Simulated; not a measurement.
# Starting-point dependence of the GW gap of LiBH4 (Ama2)

Aim: G0W0 for LiBH4 (Ama2) on several starting functionals, at one mesh, band count and screening cutoff.

Calculated with an electronic-structure code; G0W0 on several functionals, plane waves, PAW.

## 1. The structure

Symmetry: Ama2, No. 40, orthorhombic system. The conventional cell has a = 6.395 Å, b = 5.632 Å, c = 5.579 Å, α = 90.00°, β = 90.00°, γ = 90.00°. Nearest to Li lie 8 H at 2.04 to 2.24 Å and 4 B at 2.52 to 2.58 Å. Nearest to B lie 4 H at 1.22 to 1.23 Å and 4 Li at 2.52 to 2.58 Å. H has 1 B at 1.23 Å and 3 H at 1.98 to 2.03 Å and 1 Li at 2.09 Å nearest. H has 1 B at 1.22 Å nearest. Nearest to H lie 1 B at 1.22 Å and 4 H at 1.92 to 2.06 Å and 2 Li at 2.04 Å. Farther neighbours are not listed.

The cell and positions are those that the Materials Project relaxed with its own functionals (PBE, PBE+U or r2SCAN), kept fixed. The default PAW set here is soft_2. Its files were made with PBE.

## 2. G0W0 on PBE

Now the one-shot GW correction: screening in the RPA, then the self-energy of the levels asked for.

This step: G0W0 on PBE, plane waves, PAW.

input.yaml

```yaml
crystal:
  lattice:
    - [6.395167, 0.0, 0.0]
    - [0.0, 2.815843, 2.789496]
    - [0.0, -2.815843, 2.789496]
  atoms:
    - { symbol: Li, position: [0.5, 0.005481, 0.005481] }
    - { symbol: Li, position: [0.0, 0.005481, 0.005481] }
    - { symbol: B, position: [0.75, 0.514749, 0.981264] }
    - { symbol: B, position: [0.25, 0.981264, 0.514749] }
    - { symbol: H, position: [0.594836, 0.52733, 0.163225] }
    - { symbol: H, position: [0.405164, 0.163225, 0.52733] }
    - { symbol: H, position: [0.905164, 0.52733, 0.163225] }
    - { symbol: H, position: [0.094836, 0.163225, 0.52733] }
    - { symbol: H, position: [0.75, 0.738911, 0.773245] }
    - { symbol: H, position: [0.25, 0.773245, 0.738911] }
    - { symbol: H, position: [0.75, 0.256414, 0.810946] }
    - { symbol: H, position: [0.25, 0.810946, 0.256414] }
kpoints:
  mp_grid: { grid: [2, 4, 4] }
hamiltonian:
  xc: pbe
scf:
  occupations: { method: fixed }
gw:
  n_empty_bands: 419
  ecut_chi: 150.0
  qp_bands: [v4, c4]
  qp_kpoints: band_edges
  screening: { model: contour_deformation }
```

Launch:

```sh
dft run input.yaml --threads 3 --pin off --max-ram 64512MiB --backend cuda --events-out ev --progress --plain --runs-dir out --devices 1 --max-vram 24GiB  # rebuilt from the run's record
```

Numbers of over 12 decimals in the logs are rounded to 6 here.

Log:

```text
GPUs: using 1 of 1 available (devices: 1).
Engine: dft, x86_64-unknown-linux-gnu
Pseudopotentials: kind: paw
Pseudopotential: Li, paw, valence charge 3, recommended cutoff 420 eV (normal), Li.paw
Pseudopotential: B, paw, valence charge 3, recommended cutoff 420 eV (normal), B.paw
Pseudopotential: H, paw, valence charge 1, recommended cutoff 420 eV (normal), H.paw
Functional definition: PBE
  parameter kappa = 0.804
  parameter beta = 0.066725
  exchange = pbe_x(kappa = kappa, mu = beta*pi^2/3)
  correlation = pbe_c(beta = beta)
device memory: the entry about to start is reckoned to put 0.7 GiB on a device that reports 77.4 GiB free (of which the cap on the GPU budget leaves the run 24.0 GiB)
GPU FFT provider: cuFFT
GPU libraries: cuBLAS 13.8.2, cuFFT 12.4.0, cuSOLVER 12.3.4
Crystal: 12 atoms, lattice volume = 100.465 Å³
Basis set: ecut = 420 eV, 1981 PW (Γ)
Bands: 22, of which v1, the nominal top of the filled ones, is band 10 counted from 1 (9 counted from 0)
Symmetry: 4 space group operations
Space group: Ama2 (ITA 40), of the structure as read, at distance tolerance 4.6e-5 Å
k-points: 14 of 32 (time reversal used)
Non-local potential: Li, projectors of the file, l = 0: 3, l = 1: 2, l = 2: 1
Non-local potential: B, projectors of the file, l = 0: 2, l = 1: 2, l = 2: 1
Non-local potential: H, projectors of the file, l = 0: 2, l = 1: 1
PAW form: soft (Blöchl's): semilocal exchange-correlation on the pseudo side does not see the compensation charge
PAW one-centre angular grid: Li, 110 points (default); XC on 64 Gauss nodes
PAW one-centre angular grid: B, 110 points (default); XC on 64 Gauss nodes
PAW one-centre angular grid: H, 110 points (default); XC on 64 Gauss nodes
Initial density: superposition of atomic densities (neutral atoms: chi_scale 0, normalization atom), corrected by the library's trained network
Initial wavefunctions: pseudopotential atomic-orbital guess
GPU buffer pool allocated for 32805 grid points (all kernels)
GPU transforms: local potential and band sums: pruned to the plane-wave sphere, on 45×27×27
Functional: x = pbe(κ = 0.804, μ = 0.219515), c = pbe(β = 0.066725)
SCF iter   1: F=—  HF=-851.973997 eV  |F-HF|=—  |Δ(HF+E_count)|=         —  Δρ=1.08e-3  dr2=7.92e-4  ethr=1.77e-3  ⟨swp⟩=4.6  Hψ=1343  notcnv=0  defer=129
preconditioner: auto → none  [insulator: Δε(μ)=5.425 eV  Ē_g=12.750 eV  n_scr=16 (ndim 8)  ℏωp=14.8 eV  f_vac=0.017  ε∞_Penn≈2.4]
SCF iter   2: F=—  HF=-851.974473 eV  |F-HF|=—  |Δ(HF+E_count)|=   4.76e-4  Δρ=4.89e-4  dr2=1.44e-4  ethr=3.96e-6  ⟨swp⟩=3.0  Hψ=588  notcnv=0  defer=140
SCF iter   3: F=—  HF=-851.974729 eV  |F-HF|=—  |Δ(HF+E_count)|=   2.56e-4  Δρ=1.27e-4  dr2=1.54e-5  ethr=7.20e-7  ⟨swp⟩=2.0  Hψ=392  notcnv=0  defer=140
SCF iter   4: F=—  HF=-851.974742 eV  |F-HF|=—  |Δ(HF+E_count)|=   1.25e-5  Δρ=2.18e-5  dr2=2.81e-7  ethr=7.68e-8  ⟨swp⟩=2.0  Hψ=364  notcnv=0  defer=57
iter 5 did not close the SCF: its close was put off for the readings that it lacked (scf_convergence_deferred on its scf_iter line)
SCF iter   5: F=-851.974743 eV  HF=-851.974743 eV  |F-HF|=4.42e-8  |Δ(HF+E_count)|=   9.00e-7  Δρ=4.57e-6  dr2=1.21e-8  ethr=1.41e-9  ⟨swp⟩=2.0  Hψ=364  notcnv=0  defer=63
SCF iter   6: F=-851.974743 eV  HF=-851.974743 eV  |F-HF|=1.07e-9  |Δ(HF+E_count)|=   4.92e-8  Δρ=7.25e-7  dr2=3.76e-10  ethr=6.06e-11  ⟨swp⟩=6.4  Hψ=1622  notcnv=0
SCF 1 converged in 6 iterations: F = -851.974743 eV  dr2 = 3.76e-10
  greatest PAW one-centre occupation: 1.000 electrons in one spin orbital (limit 2), on the Li atom at site 1 (counted from 0), in its partial waves of l = 0
device memory: the entry about to start is reckoned to put 0.8 GiB on a device that reports 76.1 GiB free (of which the cap on the GPU budget leaves the run 24.0 GiB)
NSCF: frozen V_eff on 14 k-points, pencils in batches of 32, up to order 88
the band table was solved once the SCF had ended and its energy, with any forces and stress, was formed, with the checks that follow a solve (1397 applications of the Hamiltonian). They found nothing against the state; the energy, forces and stress were not computed again (output.eigenvalues in the input reference)
device memory: the entry about to start is reckoned to put 6.0 GiB on a device that reports 75.9 GiB free (of which the cap on the GPU budget leaves the run 24.0 GiB)
NSCF: frozen V_eff on 14 k-points
G₀W₀ screening: q 1/14
[... further progress lines ...]
device memory: the entry about to start is reckoned to put 0.3 GiB on a device that reports 66.0 GiB free (of which the cap on the GPU budget leaves the run 24.0 GiB)
NSCF: frozen V_eff on 1 k-points
device memory: the entry about to start is reckoned to put 0.3 GiB on a device that reports 65.5 GiB free (of which the cap on the GPU budget leaves the run 24.0 GiB)
NSCF: frozen V_eff on 1 k-points
SCF converged after 6 iterations
Free energy (F): -851.974743 eV
Harris-Foulkes:  -851.974743 eV  (|F-HF|=1.07e-9)
Internal energy: -851.974743 eV  (E = F + TS)
E sigma→0 (E₀):  -851.974743 eV
Fermi energy:    -2.101070 eV
--- Per-component energies (eV) ---
  E_band       = -255.042980
  E_kinetic    = 254.976171
  E_local      = -568.654131  (includes V_loc(G=0)·N_el)
  E_nonlocal   = -30.750375
  E_hartree    = 162.384006
  E_xc         = -159.406924
  E_vxc        = -198.724404  (∫ρ·V_xc dr)
  E_paw        = -203.947533  (= ΣΔE_a)
  E_vpaw       = -36.647926  (= ΣTr[D̂ρ^β])
  E_aug_tail   = -0.010420  (compensation charges beyond the density's cutoff)
  E_ewald      = -306.565537
  E_smearing   = -0.000000  (= −TS)
  E_closure    = -0.000000  (closes the sum)
  Σ components = -851.974743   (vs F -851.974743, Δ=0.00e0)
--- Band table (eV; the first three rows and the last of 14) ---
  k-point 0: bands = [... 6 lower, -2.9118, -2.3305, -2.2564, -2.1805, 4.2108, 5.2121, 6.4673, 6.6497, ... 8 higher]
  k-point 1: bands = [... 6 lower, -3.1987, -2.5932, -2.5786, -2.1011, 4.8290, 5.9316, 6.3737, 7.0679, ... 8 higher]
  k-point 2: bands = [... 6 lower, -3.6539, -3.0313, -2.3852, -2.1128, 5.6223, 6.2153, 6.3263, 6.4707, ... 8 higher]
  k-point 13: bands = [... 6 lower, -3.5633, -3.5633, -3.0311, -3.0311, 4.1153, 4.1153, 6.6772, 6.6772, ... 8 higher]
--- G₀W₀: contour deformation, 6 samples at zero and on the imaginary axis and 1 off it, 32 q-points, 419 empty bands' worth ---
  eigenvalues of the whole cell's RPA ε∞ on this k-mesh (on a slab, of 1 + 4πα/V) = 2.4052, 2.4097, 2.4115; static W/v taken at q = 0 is 0.415127
  bands read: the sum over 429 bands ends inside a degenerate multiplet in 4 slots, whose members it reads at an even weight; the widest, k=7: bands 429 to 430 (counted from 1) at 1/2 each
  gw.qp_kpoints: band_edges: 11 of 14 stored k-points solved, in 1 pass; an edge of the gap read off the rows below is read off those points alone
    valence top: of the k-points left out ik 4 came nearest to being solved in a further pass, in band 10 (counted from 1, as in the quasiparticle table): it holds the edge there only if its correction is more favourable than any solved in that band by at least 0.505 eV; those differ by 0.103 eV
    conduction bottom: of the k-points left out ik 4 came nearest to being solved in a further pass, in band 11 (counted from 1, as in the quasiparticle table): it holds the edge there only if its correction is more favourable than any solved in that band by at least 0.795 eV; those differ by 0.218 eV
    ik  band        ε_KS         Σx   Σc(E_QP)       V_xc       Z   E_QP_lin       E_QP  E_QP is
     0     7     -2.9118   -16.9894     2.3640   -12.5489  0.7964    -5.0408    -4.9884  root
     0     8     -2.3305   -17.1758     2.1353   -13.0101  0.8017    -4.4059    -4.3609  root
     0     9     -2.2564   -17.1484     2.1041   -13.0458  0.8025    -4.2975    -4.2550  root
     0    10     -2.1805   -17.0884     2.0839   -13.0147  0.8028    -4.2124    -4.1704  root
     0    11      4.2108    -3.8435    -3.3069    -7.9814  0.8478     5.0470     5.0418  root
     0    12      5.2121    -4.8624    -3.5903    -9.3235  0.8371     6.0894     6.0829  root
     0    13      6.4673    -3.8837    -3.5718    -8.4711  0.8432     7.4917     7.4828  root
     0    14      6.6497    -3.5191    -3.6738    -8.3622  0.8424     7.8312     7.8190  root
     1     7     -3.1987   -16.9678     2.4170   -12.4621  0.7948    -5.3418    -5.2874  root
     1     8     -2.5932   -16.9682     2.1876   -12.7251  0.8009    -4.6964    -4.6486  root
     1     9     -2.5786   -16.9205     2.1941   -12.6970  0.8004    -4.6545    -4.6080  root
     1    10     -2.1011   -17.2190     2.0802   -13.1594  0.8025    -4.1217    -4.0804  root
     1    11      4.8290    -3.8625    -3.3545    -8.0397  0.8460     5.6572     5.6517  root
     1    12      5.9316    -4.6401    -3.6618    -9.2218  0.8343     6.8592     6.8515  root
     1    13      6.3737    -3.7566    -3.5808    -8.3840  0.8421     7.4299     7.4203  root
     1    14      7.0679    -4.0967    -3.6914    -8.8186  0.8345     8.1091     8.0984  root
     2     7     -3.6539   -16.4620     2.4971   -11.7989  0.7943    -5.8827    -5.8199  root
     2     8     -3.0313   -16.6737     2.2719   -12.3047  0.7992    -5.1815    -5.1285  root
     2     9     -2.3852   -17.1689     2.1901   -12.9572  0.8003    -4.4520    -4.4067  root
     2    10     -2.1128   -17.1744     2.0723   -13.1291  0.8025    -4.1270    -4.0859  root
     2    11      5.6223    -3.7155    -3.4145    -7.9719  0.8442     6.4704     6.4643  root
     2    12      6.2153    -4.2778    -3.5372    -8.7977  0.8391     7.2064     7.1980  root
     2    13      6.3263    -3.8579    -3.5828    -8.4075  0.8367     7.3021     7.2931  root
     2    14      6.4707    -4.2801    -3.7383    -9.1005  0.8343     7.5640     7.5528  root
[...]
13     7     -3.5633   -16.5920     2.5292   -11.9179  0.7927    -5.7701    -5.7082  root
    13     8     -3.5633   -16.5920     2.5292   -11.9179  0.7927    -5.7701    -5.7082  root
    13     9     -3.0311   -16.5430     2.2551   -12.2114  0.7995    -5.1593    -5.1076  root
    13    10     -3.0311   -16.5430     2.2551   -12.2114  0.7995    -5.1593    -5.1076  root
    13    11      4.1153    -3.7332    -3.1770    -7.6560  0.8485     4.8653     4.8611  root
    13    12      4.1153    -3.7332    -3.1770    -7.6560  0.8485     4.8653     4.8611  root
    13    13      6.6772    -3.6199    -3.5536    -8.0945  0.8407     7.6058     7.5982  root
    13    14      6.6772    -3.6199    -3.5536    -8.0945  0.8407     7.6058     7.5982  root
```

Run time: 12 s. Hardware: 1 × NVIDIA H100 80GB HBM3 (shared by 3 runs) with 3 threads of AMD EPYC 7R13 (Zen 3), shared host; peak memory 1.6 GiB; 16 s of CPU time.

Reading the cycles: dr2 is the Hartree energy of the density residual (eV), the measure of convergence; HF is the Harris–Foulkes estimate of the energy, which meets the free energy F at convergence.

This step gave:

```
bands summed                                 : 429
RPA ε∞ on this mesh (eigenvalues)            : 2.405, 2.410, 2.411
plane waves in the screening matrix          : 409
q-points in the mesh                         : 32
G0W0 gap on the mesh                         : 8.097 eV
k of the valence top                         : 0, 0, 0.25
k of the conduction bottom                   : 0, -0.5, -0.5
starting gap on the mesh                     : 5.416 eV
Z at the valence top                         : 0.8025
Z at the conduction bottom                   : 0.8537
least direct G0W0 gap on the computed points : 8.982 eV
```

The gap on the mesh goes from 5.42 eV to 8.10 eV, a correction of +2.68 eV. Between the two edge states, bare exchange in place of the xc potential would open the gap by 7.85 eV, and correlation takes back 5.17 eV.

(Part 1 of 2 ends here.)

[Paths, hosts, dates, memory and timing lines, banners, echoed tables and standing remarks are left out of the program output.]

[Logs are printed without paths, hosts, clocks, repeated set-up lines and the standing remarks that a program may print on its own settings, such as how far it seeks lower states.]

[Runs of the session that timed out or met a known fault of the program may be left out.]

[Cells called generated may have been cut or substituted from an entry of the Crystallography Open Database or the Materials Project.]

[Hosts, paths, dates, database ids (printed as entryN), source tags and the programs' standing remarks are cut or masked in the printed files.]
